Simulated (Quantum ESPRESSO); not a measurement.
# MnCoO3: parallel and opposed starts, part 2 of 3

Does MnCoO3 prefer parallel or opposed moments, or none?

Quantum ESPRESSO 7.5; PBE with U = 3.5 eV on Co d and U = 4 eV on Mn d (ortho-atomic projectors); plane waves with GBRV 1.5 PBE potentials, no spin-orbit coupling.

So far, absolute magnetization (μB): step 2 (start 1: ferro ++++) 12.7.

### Step 3. Run 2 (antiferro +−+−)

Input file pw.in:

```
&CONTROL
  calculation = 'scf'
  prefix = 'pwscf'
  outdir = './tmp'
  pseudo_dir = './pseudo'
  disk_io = 'nowf'
/
&SYSTEM
  ibrav = 0
  celldm(1) = 8
  nat = 10
  ntyp = 5
  ecutwfc = 40
  ecutrho = 280
  nbnd = 64
  occupations = 'smearing'
  smearing = 'fd'
  degauss = 0.00367493
  nspin = 2
  starting_magnetization(1) = 0.3
  starting_magnetization(2) = -0.3
  starting_magnetization(3) = 0.1765
  starting_magnetization(4) = -0.1765
  starting_magnetization(5) = 0
/
&ELECTRONS
  conv_thr = 2d-08
  electron_maxstep = 150
  mixing_beta = 0.3
/
ATOMIC_SPECIES
Mn1    54.9380 mn_pbe_v1.5.uspp.F.UPF
Mn2    54.9380 mn_pbe_v1.5.uspp.F.UPF
Co1    58.9332 co_pbe_v1.2.uspp.F.UPF
Co2    58.9332 co_pbe_v1.2.uspp.F.UPF
O      15.9990 o_pbe_v1.2.uspp.F.UPF
CELL_PARAMETERS alat
   0.5817905606227    0.3358969367921    1.0813843777135
  -0.5817905606227    0.3358969367921    1.0813843777135
   0.0000000000000   -0.6717938735842    1.0813843777135
ATOMIC_POSITIONS crystal
Mn1     0.1579004700    0.1579004700    0.1579004700
Mn2     0.8420995300    0.8420995300    0.8420995300
Co1     0.3575765300    0.3575765300    0.3575765300
Co2     0.6424234700    0.6424234700    0.6424234700
O       0.9468011200    0.5611167400    0.2256569800
O       0.2256569800    0.9468011200    0.5611167400
O       0.5611167400    0.2256569800    0.9468011200
O       0.0531988800    0.4388832600    0.7743430200
O       0.4388832600    0.7743430200    0.0531988800
O       0.7743430200    0.0531988800    0.4388832600
K_POINTS automatic
6 6 6 0 0 0
HUBBARD {ortho-atomic}
U Mn1-3d 4.0000
U Mn2-3d 4.0000
U Co1-3d 3.5000
U Co2-3d 3.5000
```

Run with:

```sh
> OMP_NUM_THREADS=1 mpirun -n 4 pw.x -nk 4 -in pw.in > pw.out
```

Output:

```text
[banner, memory and clock lines left out]
Program PWSCF v.7.5 starts

     Message from routine setup:
     using ibrav=0 with symmetry is DISCOURAGED, use correct ibrav instead

     bravais-lattice index     =            0
     lattice parameter (alat)  =       8.0000  a.u.
     unit-cell volume          =     649.1933 (a.u.)^3
     number of atoms/cell      =           10
     number of atomic types    =            5
     number of electrons       =       100.00
     number of Kohn-Sham states=           64
     kinetic-energy cutoff     =      40.0000  Ry
     charge density cutoff     =     280.0000  Ry
     scf convergence threshold =      2.0E-08
     mixing beta               =       0.3000
     number of iterations used =            8  plain     mixing
     Exchange-correlation= SLA  PW   PBE  PBE
                           (   1   4   3   4   0   0   0)
     Hubbard projectors: ortho-atomic
     Hubbard parameters of DFT+U (Dudarev formulation) in eV:
     U(Mn1-3d) =  4.0000
     U(Mn2-3d) =  4.0000
     U(Co1-3d) =  3.5000
     U(Co2-3d) =  3.5000

     Internal variables: lda_plus_u =T, lda_plus_u_kind = 0

     Internal variables: orbital_resolved =F, hub_pot_fix =F, apply_U = F

     celldm(1)=   8.000000  celldm(2)=   0.000000  celldm(3)=   0.000000
     celldm(4)=   0.000000  celldm(5)=   0.000000  celldm(6)=   0.000000

     crystal axes: (cart. coord. in units of alat)
               a(1) = (   0.581791   0.335897   1.081384 )
               a(2) = (  -0.581791   0.335897   1.081384 )
               a(3) = (   0.000000  -0.671794   1.081384 )

     reciprocal axes: (cart. coord. in units 2 pi/alat)
               b(1) = (  0.859416  0.496184  0.308247 )
               b(2) = ( -0.859416  0.496184  0.308247 )
               b(3) = ( -0.000000 -0.992368  0.308247 )

     PseudoPot. # 1 for Mn read from file:
     mn_pbe_v1.5.uspp.F.UPF
     Pseudo is Ultrasoft + core correction, Zval = 15.0

     PseudoPot. # 2 for Mn read from file:
     mn_pbe_v1.5.uspp.F.UPF
     Pseudo is Ultrasoft + core correction, Zval = 15.0

     PseudoPot. # 3 for Co read from file:
     co_pbe_v1.2.uspp.F.UPF
     Pseudo is Ultrasoft + core correction, Zval = 17.0

     PseudoPot. # 4 for Co read from file:
     co_pbe_v1.2.uspp.F.UPF
     Pseudo is Ultrasoft + core correction, Zval = 17.0

     PseudoPot. # 5 for O  read from file:
     o_pbe_v1.2.uspp.F.UPF
     Pseudo is Ultrasoft + core correction, Zval =  6.0

     atomic species   valence    mass     pseudopotential
     Mn1              15.00    54.93800     Mn( 1.00)
     Mn2              15.00    54.93800     Mn( 1.00)
     Co1              17.00    58.93320     Co( 1.00)
     Co2              17.00    58.93320     Co( 1.00)
     O                 6.00    15.99900     O ( 1.00)

     Starting magnetic structure
     atomic species   magnetization
     Mn1             0.300
     Mn2            -0.300
     Co1             0.176
     Co2            -0.176
     O               0.000

      3 Sym. Ops. (no inversion) found

   Cartesian axes

     site n.     atom                  positions (alat units)
         1        Mn1    tau(   1) = (  -0.0000000   0.0000000   0.5122533  )
         2        Mn2    tau(   2) = (   0.0000000   0.0000000   2.7318998  )
         3        Co1    tau(   3) = (  -0.0000000   0.0000000   1.1600330  )
         4        Co2    tau(   4) = (  -0.0000000  -0.0000000   2.0841201  )
         5        O      tau(   5) = (   0.2243875   0.3549100   1.8746607  )
         6        O      tau(   6) = (  -0.4195549   0.0168703   1.8746607  )
         7        O      tau(   7) = (   0.1951673  -0.3717803   1.8746607  )
         8        O      tau(   8) = (  -0.2243875  -0.3549100   1.3694924  )
         9        O      tau(   9) = (  -0.1951673   0.3717803   1.3694924  )
        10        O      tau(  10) = (   0.4195549  -0.0168703   1.3694924  )

     number of k points=    40  Fermi-Dirac smearing, width (Ry)=  0.0037
                       cart. coord. in units 2pi/alat
        k(    1) = (   0.0000000   0.0000000   0.0000000), wk =   0.0046296
        k(    2) = (  -0.0000000  -0.1653946   0.0513745), wk =   0.0277778
        k(    3) = (  -0.0000000  -0.3307893   0.1027490), wk =   0.0277778
        k(    4) = (   0.0000000   0.4961839  -0.1541234), wk =   0.0138889
        k(    5) = (  -0.1432360  -0.0826973   0.1027490), wk =   0.0277778
        [... 35 further k-points ...]

     Dense  grid:    51401 G-vectors     FFT dimensions: (  60,  60,  60)

     Smooth grid:    22277 G-vectors     FFT dimensions: (  45,  45,  45)

     Check: negative core charge=   -0.000042
     Generating pointlists ...
     new r_m :   0.1849 (alat units)  1.4795 (a.u.) for type    1
     new r_m :   0.1849 (alat units)  1.4795 (a.u.) for type    2
     new r_m :   0.1936 (alat units)  1.5485 (a.u.) for type    3
     new r_m :   0.1936 (alat units)  1.5485 (a.u.) for type    4
     new r_m :   0.1849 (alat units)  1.4795 (a.u.) for type    5

     Initial potential from superposition of free atoms

     starting charge      96.9998, renormalised to     100.0000

     STARTING HUBBARD OCCUPATIONS:

     =================== HUBBARD OCCUPATIONS ===================
     ------------------------ ATOM    1 ------------------------
     Tr[ns(  1)] (up, down, total) =   5.00000  0.00000  5.00000
     Atomic magnetic moment for atom   1 =   5.00000
     [... lines left out ...]
     ------------------------ ATOM    2 ------------------------
     Tr[ns(  2)] (up, down, total) =   0.00000  5.00000  5.00000
     Atomic magnetic moment for atom   2 =  -5.00000
     [... lines left out ...]
     ------------------------ ATOM    3 ------------------------
     Tr[ns(  3)] (up, down, total) =   5.00000  2.00000  7.00000
     Atomic magnetic moment for atom   3 =   3.00000
     [... lines left out ...]
     ------------------------ ATOM    4 ------------------------
     Tr[ns(  4)] (up, down, total) =   2.00000  5.00000  7.00000
     Atomic magnetic moment for atom   4 =  -3.00000
     [... lines left out ...]
     Number of occupied Hubbard levels =   24.0000

     Atomic wfc used for Hubbard projectors are orthogonalized

     Starting wfcs are   76 randomized atomic wfcs

     Self-consistent Calculation

     iteration #  1     ecut=    40.00 Ry     beta= 0.30
     Davidson diagonalization with overlap
     ethr =  1.00E-02,  avg # of iterations =  2.5

     =================== HUBBARD OCCUPATIONS ===================
     ------------------------ ATOM    1 ------------------------
     Tr[ns(  1)] (up, down, total) =   4.78277  0.31367  5.09644
     Atomic magnetic moment for atom   1 =   4.46910
     [... lines left out ...]
     ------------------------ ATOM    2 ------------------------
     Tr[ns(  2)] (up, down, total) =   0.31366  4.78274  5.09640
     Atomic magnetic moment for atom   2 =  -4.46908
     [... lines left out ...]
     ------------------------ ATOM    3 ------------------------
     Tr[ns(  3)] (up, down, total) =   4.84557  0.36117  5.20674
     Atomic magnetic moment for atom   3 =   4.48439
     [... lines left out ...]
     ------------------------ ATOM    4 ------------------------
     Tr[ns(  4)] (up, down, total) =   0.36116  4.84556  5.20672
     Atomic magnetic moment for atom   4 =  -4.48440
     [... lines left out ...]
     Number of occupied Hubbard levels =   20.6063

     total energy              =   -1209.13678453 Ry
     estimated scf accuracy    <      12.54138893 Ry

     total magnetization       =     0.00 Bohr mag/cell
     absolute magnetization    =    18.01 Bohr mag/cell

     iteration #  2     ecut=    40.00 Ry     beta= 0.30
     Davidson diagonalization with overlap
     ethr =  1.00E-02,  avg # of iterations =  2.0

     total energy              =   -1209.40500972 Ry
     estimated scf accuracy    <      41.33562021 Ry

     total magnetization       =    -0.00 Bohr mag/cell
     absolute magnetization    =     3.29 Bohr mag/cell

     [... further iterations left out ...]

     iteration # 25     ecut=    40.00 Ry     beta= 0.30
     Davidson diagonalization with overlap
     ethr =  8.45E-11,  avg # of iterations =  1.5

     total energy              =   -1212.73999123 Ry
     estimated scf accuracy    <       0.00000004 Ry

     total magnetization       =    -0.00 Bohr mag/cell
     absolute magnetization    =    12.42 Bohr mag/cell

     iteration # 26     ecut=    40.00 Ry     beta= 0.30
     Davidson diagonalization with overlap
     ethr =  3.86E-11,  avg # of iterations =  1.2

     Magnetic moment per site  (integrated on atomic sphere of radius R)
     atom   1 (R=0.185)  charge= 11.6993  magn=  2.7186
     atom   2 (R=0.185)  charge= 11.6993  magn= -2.7187
     atom   3 (R=0.194)  charge= 14.2685  magn=  2.5224
     atom   4 (R=0.194)  charge= 14.2685  magn= -2.5224
     atom   5 (R=0.185)  charge=  5.2750  magn= -0.0124
     atom   6 (R=0.185)  charge=  5.2750  magn= -0.0124
     atom   7 (R=0.185)  charge=  5.2750  magn= -0.0124
     atom   8 (R=0.185)  charge=  5.2750  magn=  0.0125
     atom   9 (R=0.185)  charge=  5.2750  magn=  0.0125
     atom  10 (R=0.185)  charge=  5.2750  magn=  0.0125

     End of self-consistent calculation

     =================== HUBBARD OCCUPATIONS ===================
     ------------------------ ATOM    1 ------------------------
     Tr[ns(  1)] (up, down, total) =   4.08423  0.95900  5.04323
     Atomic magnetic moment for atom   1 =   3.12523
     [... lines left out ...]
     ------------------------ ATOM    2 ------------------------
     Tr[ns(  2)] (up, down, total) =   0.95897  4.08426  5.04323
     Atomic magnetic moment for atom   2 =  -3.12529
     [... lines left out ...]
     ------------------------ ATOM    3 ------------------------
     Tr[ns(  3)] (up, down, total) =   4.94219  2.27431  7.21649
     Atomic magnetic moment for atom   3 =   2.66788
     [... lines left out ...]
     ------------------------ ATOM    4 ------------------------
     Tr[ns(  4)] (up, down, total) =   2.27430  4.94218  7.21649
     Atomic magnetic moment for atom   4 =  -2.66788
     [... lines left out ...]
     Number of occupied Hubbard levels =   24.5194

     [... lines left out ...]
     the Fermi energy is    11.7668 ev

!    total energy              =   -1212.73999125 Ry
     estimated scf accuracy    <       0.00000002 Ry
     smearing contrib. (-TS)   =      -0.00000001 Ry
     internal energy E=F+TS    =   -1212.73999124 Ry

     The total energy is F=E-TS. E is the sum of the following terms:
     one-electron contribution =    -666.50978517 Ry
     hartree contribution      =     386.26491264 Ry
     xc contribution           =    -162.51347041 Ry
     ewald contribution        =    -770.45047673 Ry
     Hubbard energy            =       0.46882843 Ry

     total magnetization       =    -0.00 Bohr mag/cell
     absolute magnetization    =    12.42 Bohr mag/cell

     convergence has been achieved in  26 iterations
```

It took 2.7 min on 4 MPI ranks of Intel Xeon Platinum 8488C (Sapphire Rapids), shared host; peak memory 0.94 GiB; 11 min of CPU time.

Spin moment in the atom's sphere by atom:

```
atom  spin moment in the atom's sphere (μB)
 Mn1                                   2.72
 Mn2                                  -2.72
 Co3                                   2.52
 Co4                                  -2.52
  O5                                  -0.01
  O6                                  -0.01
  O7                                  -0.01
  O8                                   0.01
  O9                                   0.01
 O10                                   0.01
```

Numbers from this step:

```
smearing term TS       : 1.21e-7 eV
magnetization          : 0 μB
absolute magnetization : 12.42 μB
final state            : antiferromagnetic
```

Spin density in the ac plane of the conventional cell at fractional y = 0.000, with atoms of Mn and Co and O within 0.2 Å of it.

Ten even steps from '0' (-6.5 e/Å³) to '9' (7.0 e/Å³), each cell a mean:
```
44444444444444
44444444444444
55444444444455
86544444444457
65444444444445
44444444444444
44444444444444
64444444444455
96444444444457
55444444444445
44444444444444
44444444444444
44444444444444
44444444444444
24444444444443
03444444444442
44444444444444
44444444444444
44444444444444
24444444444442
13444444444442
44444444444444
44444444444444
44444444444444
```
Columns run along a (4.9 Å), rows up along c (13.7 Å), edges of the conventional cell, whose origin can differ from the input's. Atoms in or near the plane, at fractional coordinates: Mn at (0.00, 0.84), Mn at (0.00, 0.16), Co at (0.00, 0.64), Co at (0.00, 0.36), O at (0.69, 0.09), O at (0.68, 0.76), O at (0.63, 0.42), O at (0.31, 0.91), O at (0.37, 0.58), O at (0.32, 0.24).

Valence density in the ac plane of the conventional cell at fractional y = 0.000, with atoms of Mn and Co and O within 0.2 Å of it. It is the smooth field of the valence electrons, not physical close to the nuclei.

Ten steps, logarithmic in the rise over the least value, from '_' (0 e/Å³) to '@' (35 e/Å³), each cell a mean:
```
______..::::..______________
____..==++++--..____________
++--::==++++--..________::==
%%##--..::::..________..++%%
##++::________..::----::--**
....__________::==****==::..
....__________..--++++--....
**==..____________......--**
@@##--..::::..________..++@@
++--::--++**==::______..::++
____..--++++==::____________
______..::::....____________
____________..::----::..____
....________..--****==::....
##++::______..--==++--::--##
@@##::__________........++@@
==--..::::....__________::==
__..::++**++::______________
::::--++++++::..________..::
##**::::::....________..==##
%%**::________..::----::==##
--::..________::++**++--::--
______________::==++==::____
________________......______
```
Columns run along a (4.9 Å), rows up along c (13.7 Å), edges of the conventional cell, whose origin can differ from the input's. Atoms in or near the plane, at fractional coordinates: Mn at (0.00, 0.84), Mn at (0.00, 0.16), Co at (0.00, 0.64), Co at (0.00, 0.36), O at (0.69, 0.09), O at (0.68, 0.76), O at (0.63, 0.42), O at (0.31, 0.91), O at (0.37, 0.58), O at (0.32, 0.24).

### Step 4. Run 3, typed as antiferro +−−+

Changes to pw.in since step 3:

```diff
@@ -21,4 +21,4 @@
   starting_magnetization(2) = -0.3
-  starting_magnetization(3) = 0.1765
-  starting_magnetization(4) = -0.1765
+  starting_magnetization(3) = -0.1765
+  starting_magnetization(4) = 0.1765
   starting_magnetization(5) = 0
```

Output:

```text
     [... lines left out ...]
Program PWSCF v.7.5 starts
     [... lines left out ...]
     number of atoms/cell      =           10
     [... lines left out ...]
     number of electrons       =       100.00
     number of Kohn-Sham states=           64
     kinetic-energy cutoff     =      40.0000  Ry
     charge density cutoff     =     280.0000  Ry
     scf convergence threshold =      2.0E-08
     [... lines left out ...]
      3 Sym. Ops. (no inversion) found
     [... lines left out ...]
     number of k points=    40  Fermi-Dirac smearing, width (Ry)=  0.0037
     [... lines left out ...]
     iteration # 27     ecut=    40.00 Ry     beta= 0.30
     [... lines left out ...]
     Magnetic moment per site  (integrated on atomic sphere of radius R)
     atom   1 (R=0.185)  charge= 11.7017  magn=  2.7934
     atom   2 (R=0.185)  charge= 11.7017  magn= -2.7934
     atom   3 (R=0.194)  charge= 14.2654  magn= -2.5019
     atom   4 (R=0.194)  charge= 14.2654  magn=  2.5019
     atom   5 (R=0.185)  charge=  5.2751  magn=  0.0005
     atom   6 (R=0.185)  charge=  5.2751  magn=  0.0005
     atom   7 (R=0.185)  charge=  5.2751  magn=  0.0005
     atom   8 (R=0.185)  charge=  5.2751  magn= -0.0005
     atom   9 (R=0.185)  charge=  5.2751  magn= -0.0005
     atom  10 (R=0.185)  charge=  5.2751  magn= -0.0005
     [... lines left out ...]
     Tr[ns(  1)] (up, down, total) =   4.12497  0.91346  5.03843
     [... lines left out ...]
     Tr[ns(  2)] (up, down, total) =   0.91346  4.12497  5.03843
     [... lines left out ...]
     Tr[ns(  3)] (up, down, total) =   2.28287  4.93083  7.21370
     [... lines left out ...]
     Tr[ns(  4)] (up, down, total) =   4.93083  2.28286  7.21370
     [... lines left out ...]
     the Fermi energy is    11.8302 ev
!    total energy              =   -1212.74900401 Ry
     estimated scf accuracy    <       0.00000002 Ry
     smearing contrib. (-TS)   =      -0.00000002 Ry
     [... lines left out ...]
     total magnetization       =    -0.00 Bohr mag/cell
     absolute magnetization    =    12.57 Bohr mag/cell
     convergence has been achieved in  27 iterations
```

Run time: 2.8 min. Hardware: 4 MPI ranks; peak memory 0.91 GiB.

Spin moment in the atom's sphere by atom:

```csv
atom,spin moment in the atom's sphere (μB)
Mn1,2.79
Mn2,-2.79
Co3,-2.50
Co4,2.50
O5,0.00
O6,0.00
O7,0.00
O8,0.00
O9,0.00
O10,0.00
```

Numbers from this step:

* smearing term TS: 2.52e-7 eV
* magnetization: 0 μB
* absolute magnetization: 12.57 μB
* final state: antiferromagnetic

(Part 2 of 3 ends here.)

[Logs and program files are shortened in this print: banners, set-up blocks, solver, clock and traceback lines can be left out without a mark of their own.]

[Logs are printed without paths, hosts, clocks, repeated set-up lines and the standing remarks that a program may print on its own settings, such as how far it seeks lower states.]

[Hosts, paths, dates, database ids (printed as entryN), source tags and the programs' standing remarks are cut or masked in the printed files.]

[Where a cell is said to come from a database of computed structures, the database is the Materials Project.]
